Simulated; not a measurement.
All by the program, PBE, independent particles, without spin-orbit coupling, without spin polarisation; meshes and broadenings differ.

Order these by least direct gap, lowest first.
A. ZrO2 (Fm-3m), 10.9 Å³ an atom
B. BaTiO3 (P4mm), 12.9 Å³ an atom
C. Al2O3 (R-3c), 8.5 Å³ an atom
D. TiO2 (I4_1/amd), 11.4 Å³ an atom

B (2.09 eV), D (2.46 eV), A (3.84 eV), C (6.22 eV).

For reference: Al2O3, least direct gap 6.22 eV, ε∞ = 3.33 along the first axis, strongest peak along the first axis at 11.24 eV; TiO2, least direct gap 2.46 eV, ε∞ = 6.93 along the first axis, strongest peak along the first axis at 3.76 eV; BaTiO3, least direct gap 2.09 eV, ε∞ = 6.69 along the first axis, strongest peak along the first axis at 4.15 eV; ZrO2, least direct gap 3.84 eV, ε∞ = 5.90 along the first axis, strongest peak along the first axis at 8.66 eV.

Wall times in the study that this comes from, which may hold more runs than are used here (PBE, cutoff 420 eV), on shared hosts:

| run | formula | atoms | k-mesh | dense mesh | hardware | wall time |
| --- | --- | --- | --- | --- | --- | --- |
| SCF and bands | Al2O3 | 10 | 6×6×6 | – | 8 threads of Arm Neoverse V2 | 1.5 s |
| SCF and optical response | Al2O3 | 10 | 6×6×6 | 6×6×6 | 8 threads of Arm Neoverse V2 | 9.3 s |
| SCF and bands | TiO2 | 6 | 8×8×8 | – | 4 threads of Arm Neoverse V1 | 4.2 s |
| SCF and optical response | TiO2 | 6 | 8×8×8 | 10×10×10 | 4 threads of AMD EPYC 7R43 (Zen 3) | 60 s |
| SCF and bands | BaTiO3 | 5 | 6×6×6 | – | 4 threads of Intel Xeon Platinum 8559C (Emerald Rapids) | 2.2 s |
| SCF and optical response | BaTiO3 | 5 | 6×6×6 | 6×6×6 | 4 threads of Intel Xeon Platinum 8559C (Emerald Rapids) | 19 s |
| SCF and bands | ZrO2 | 3 | 8×8×8 | – | 4 threads of AMD EPYC 9R14 (Zen 4) | 0.49 s |
| SCF and optical response | ZrO2 | 3 | 8×8×8 | 12×12×12 | 4 threads of AMD EPYC 9R14 (Zen 4) | 4.9 s |
